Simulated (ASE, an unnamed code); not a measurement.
# A ladder of settings on NbH2(331) slab (72 atoms), part 2 of 2

One fixed geometry of NbH2(331) slab (72 atoms) is solved on a ladder of settings. A setting counts as converged where the r.m.s. difference of forces stays under 1 % of the r.m.s. force.

unnamed code; Kohn-Sham DFT, PBE, PAW (set soft_2), plane waves.

So far. Step 7 (Cutoff 350 eV): Forces differ from the reference by 1.6 meV/Å r.m.s., 0.33 % of their size, within a tolerance of 1 %; the energy by +5.7 meV/atom. Step 8 (Γ point alone): Forces differ from the reference by 158 meV/Å r.m.s., 32 % of their size, far over a tolerance of 1 %; the energy by +0.40 meV/atom. The setting is coarser than the default on purpose.

### Step 10. The reference in detail (continued)

ELF in the ca plane at fractional y = 0.194, with atoms of H and Nb within 0.2 Å of it. It is the smooth field of the valence electrons, not physical close to the nuclei.

Ten even steps from '0' (0.00) to '9' (0.98), each cell a mean:
```
00000000000012233334653123312322477741111100
00000000000124677531122343222222123222222100
00000000000136899731113688632222222233332110
00000000000136899731113687532222222233332110
00000000000123576522222332222221123222222100
00000000000011233335663123322321477641111100
00000000000001123348994256632432663662001000
00000000000001123348994246532432664662001000
00000000000012333334663223322322467641111100
00000000000124677522222333222221122222221100
00000000000136899621113687532222222233332100
00000000000136899621113577532222222233332100
00000000000124677521223332222221122222221100
00000000000012333334663224322321467641111100
00000000000001123348994256632432664762001000
00000000000001123348994256632432663662001000
00000000000012334334663223322322477641111100
00000000000124677522223333222222223222222100
00000000000136899731113587532222222233332110
00000000000136899731112577532222222233332100
00000000000123577522222332222221122222221100
00000000000011233335763123322321477641111100
00000000000001122358994246532432664762011000
00000000000001122358994246532432663662011100
```
Columns run along c (16.0 Å, from fractional 0.06 to 0.79 of the cell), rows up along a (9.7 Å). Atoms in or near the plane, at fractional coordinates: H at (0.39, 0.70), Nb at (0.62, 0.70), H at (0.39, 0.36), Nb at (0.62, 0.36), H at (0.39, 0.04), Nb at (0.62, 0.03).

Mean intrinsic-atomic-orbital charges: H -0.12, Nb +0.24 e. Charges this small depend on the projection, at times even in sign. Within 0.4 eV of the Fermi level the largest share is Nb d (94 % of the projected weight). The potential stands 3.72 eV above the Fermi level over the upper face and 3.71 eV under the lower one, a reading of the work function, with no dipole correction.

### Step 11. Distances and neighbours

Bonds and neighbours are counted at the geometry of the runs.

Normalised to the volume that the atoms fill. Pair distribution functions g(r), in bins of 0.2 Å:

| r (Å) | total | H-H | H-Nb | Nb-Nb |
| --- | --- | --- | --- | --- |
| 1.90 | 3.83 | 0.00 | 8.65 | 0.00 |
| 2.10 | 0.78 | 0.05 | 1.70 | 0.00 |
| 2.30 | 2.42 | 5.45 | 0.00 | 0.00 |
| 2.50 | 0.00 | 0.00 | 0.00 | 0.00 |
| 2.70 | 0.00 | 0.00 | 0.00 | 0.00 |
| 2.90 | 0.00 | 0.00 | 0.00 | 0.00 |
| 3.10 | 0.52 | 0.81 | 0.00 | 1.48 |
| 3.30 | 2.96 | 4.41 | 0.00 | 8.95 |
| 3.50 | 0.00 | 0.00 | 0.00 | 0.00 |
| 3.70 | 2.39 | 0.00 | 5.35 | 0.00 |
| 3.90 | 1.72 | 2.13 | 1.73 | 0.00 |
| 4.10 | 0.04 | 0.10 | 0.00 | 0.00 |
| 4.30 | 0.00 | 0.00 | 0.00 | 0.00 |
| 4.50 | 0.72 | 1.06 | 0.00 | 2.19 |
| 4.70 | 0.04 | 0.08 | 0.00 | 0.09 |
| 4.90 | 1.51 | 0.00 | 3.39 | 0.00 |
| 5.10 | 1.79 | 3.54 | 0.50 | 0.00 |
| 5.30 | 0.00 | 0.00 | 0.00 | 0.00 |
| 5.50 | 1.29 | 1.99 | 0.00 | 3.71 |
| 5.70 | 0.60 | 0.86 | 0.00 | 2.00 |
| 5.90 | 1.45 | 0.00 | 3.25 | 0.00 |
| 6.10 | 0.00 | 0.00 | 0.00 | 0.00 |
| 6.30 | 0.01 | 0.02 | 0.00 | 0.02 |
| 6.50 | 0.66 | 0.98 | 0.00 | 1.98 |
| 6.70 | 1.57 | 0.12 | 3.42 | 0.00 |
| 6.90 | 0.93 | 2.03 | 0.06 | 0.00 |
| 7.10 | 0.25 | 0.41 | 0.00 | 0.59 |
| 7.30 | 0.71 | 1.03 | 0.00 | 2.29 |

Bonds by pair of elements; cutoffs follow the first minimum of g(r), held within bounds set by covalent radii, and pairs that aren't listed don't count as bonded (cutoffs were set anew for this text, so counts can differ from the run's own analysis):

| pair A-B | cutoff (Å) | bonds | mean length (Å) | spread (Å) | shortest (Å) | B about A | A about B |
| --- | --- | --- | --- | --- | --- | --- | --- |
| H-Nb | 2.43 | 174 | 1.98 | 0.025 | 1.92 | 3.62 | 7.25 |

How many atoms have how many bonded neighbours:

| element | mean | 3 | 4 | 6 | 7 | 8 |
| --- | --- | --- | --- | --- | --- | --- |
| H | 3.62 | 18 | 30 | 0 | 0 | 0 |
| Nb | 7.25 | 0 | 0 | 6 | 6 | 12 |

Bond angles, per cent of each kind in bins of 5°:

| angle (°) | H-Nb-H | Nb-H-Nb |
| --- | --- | --- |
| 65–70 | 13.9 | 0.0 |
| 70–75 | 29.5 | 0.0 |
| 75–80 | 0.0 | 0.0 |
| 80–85 | 0.0 | 0.0 |
| 85–90 | 0.0 | 0.0 |
| 90–95 | 0.0 | 0.0 |
| 95–100 | 0.0 | 0.0 |
| 100–105 | 0.0 | 0.0 |
| 105–110 | 30.3 | 65.4 |
| 110–115 | 12.1 | 34.6 |
| 115–120 | 0.0 | 0.0 |
| 120–125 | 0.0 | 0.0 |
| 125–130 | 0.0 | 0.0 |
| 130–135 | 0.0 | 0.0 |
| 135–140 | 0.0 | 0.0 |
| 140–145 | 0.0 | 0.0 |
| 145–150 | 0.0 | 0.0 |
| 150–155 | 0.0 | 0.0 |
| 155–160 | 0.0 | 0.0 |
| 160–165 | 0.0 | 0.0 |
| 165–170 | 0.0 | 0.0 |
| 170–175 | 0.0 | 0.0 |
| 175–180 | 14.1 | 0.0 |

Bond angles (no mean is given where the spread exceeds 20°):

| angle | count | mean (°) | spread (°) |
| --- | --- | --- | --- |
| H-Nb-H | 552 | - | - |
| Nb-H-Nb | 234 | 110 | 1.1 |

By these cutoffs 62 % of H atoms have 4 and 50 % of Nb atoms have 8 bonded neighbours.

A closer look about H72, picked at random: 14 atoms, nearest first, numbered in the order of the input, with positions taken from that point.

| atom | x | y | z | distance (Å) | bonds | intrinsic-atomic-orbital charge (e) | Fx | Fy | Fz (eV/Å) |
| --- | --- | --- | --- | --- | --- | --- | --- | --- | --- |
| H72 | 0.00 | 0.00 | 0.00 | 0.00 | 3 | -0.18 | -0.06 | -0.09 | 0.56 |
| Nb70 | 1.61 | 1.12 | -0.24 | 1.98 | 6 | 0.31 | 0.05 | -0.92 | -2.06 |
| Nb22 | -1.62 | 1.10 | -0.24 | 1.98 | 6 | 0.32 | 0.01 | -0.72 | -2.10 |
| Nb67 | -0.04 | -1.48 | -1.33 | 1.99 | 7 | 0.30 | 0.40 | 1.09 | -0.75 |
| H71 | 0.02 | 2.20 | -0.50 | 2.26 | 3 | -0.17 | -0.14 | 0.14 | 0.34 |
| H68 | 1.61 | -0.34 | -1.55 | 2.26 | 4 | -0.08 | -0.14 | 0.00 | 0.35 |
| H20 | -1.61 | -0.36 | -1.58 | 2.28 | 4 | -0.09 | -0.11 | 0.15 | 0.41 |
| H21 | -1.64 | -2.56 | -1.04 | 3.22 | 3 | -0.14 | 0.10 | -0.09 | 0.32 |
| H69 | 1.61 | -2.60 | -1.02 | 3.23 | 3 | -0.15 | -0.15 | 0.20 | 0.29 |
| H66 | 1.60 | 1.85 | -2.11 | 3.23 | 4 | -0.09 | 0.10 | 0.05 | 0.45 |
| H63 | -0.01 | -0.70 | -3.16 | 3.23 | 4 | -0.09 | -0.05 | -0.25 | 0.25 |
| H48 | 3.24 | 0.03 | -0.04 | 3.24 | 3 | -0.17 | -0.07 | -0.12 | 0.68 |
| H18 | -1.63 | 1.88 | -2.09 | 3.25 | 4 | -0.09 | 0.04 | -0.03 | 0.37 |
| H24 | -3.26 | 0.04 | 0.01 | 3.26 | 3 | -0.18 | 0.06 | -0.26 | 0.50 |

The column of bonds counts only the pairs H-Nb within 2.43 Å; other neighbours, such as metal atoms beside each other in a compound, aren't counted, and periodic images can show an atom twice.

### Step 12. Outcome

```yaml
free_energy_per_atom: -1528.0301 eV/atom
r_m_s_force_component: 0.4966 eV/Å
potential_in_mid_vacuum_over_the_fermi_level: 3.715 eV
wall_time_of_the_7_dft_runs: 12 min
```

In words: No finished run tests a higher cutoff or a denser k-mesh on its own, so convergence there is open, and in a cell without a clear gap sampling can be the largest error. Of the numerical variants, cutoff 350 eV (0.33 %) stays within 1 % of the reference; cutoff 200 eV (22 %) and Γ point alone (32 %) lie over 1 %. Among the changes of functional, dispersion, potentials or spin set against this reference that can be judged, r2SCAN+rVV10 (500 eV) moves the forces most, by 35 meV/Å r.m.s. (7.1 %). Left aside here: spin polarised (0.012 meV/Å).

10 levels are partly filled, by over 2 % (on the run's k-points): no clear gap opens at this level. The potential stands 3.72 eV above the Fermi level over the upper face and 3.71 eV under the lower one, a reading of the work function, with no dipole correction. With the cutoffs above, 62 % of H atoms have 4 and 50 % of Nb atoms have 8 bonded neighbours.

Caveats: The geometry was built by rule, was displaced at random and isn't relaxed at this level: its force components are 0.50 eV/Å r.m.s.

Wall times in the study that this comes from, which may hold more runs than are used here (NbH2, 72 atoms), on shared hosts:

| program | run | level | k-mesh | cutoff | hardware | wall time |
| --- | --- | --- | --- | --- | --- | --- |
| ASE | building the cell | – | – | – | 1 thread of Intel Xeon at 2.80GHz (Skylake/Cascade Lake) | 0.64 s |
| unnamed code | SCF and DOS | PBE | 2×2×1 | 420 eV | 4 threads of Arm Neoverse V2 | 52 s |
| unnamed code | SCF and DOS | PBE | 2×2×1 | 800 eV | 4 threads of Arm Neoverse V2 | 3.4 min |
| unnamed code | SCF and DOS (altered settings) | PBE | 2×2×1 | 200 eV | 4 threads of Arm Neoverse V2 | 20 s |
| unnamed code | SCF and DOS | PBE, spin-polarised | 2×2×1 | 420 eV | 4 threads of Arm Neoverse V2 | 3 min |
| unnamed code | SCF and DOS | r2SCAN+rVV10 | 2×2×1 | 500 eV | 4 threads of Arm Neoverse V2 | 3 min |
| unnamed code | SCF and DOS | PBE | 2×2×1 | 350 eV | 4 threads of Arm Neoverse V2 | 44 s |
| unnamed code | SCF and DOS (altered settings) | PBE | 1×1×1 | 420 eV | 4 threads of Arm Neoverse V2 | 14 s |

[Logs are printed without paths, hosts, clocks, repeated set-up lines and the standing remarks that a program may print on its own settings, such as how far it seeks lower states.]

[Hosts, paths, dates, database ids (printed as entryN), source tags and the programs' standing remarks are cut or masked in the printed files.]
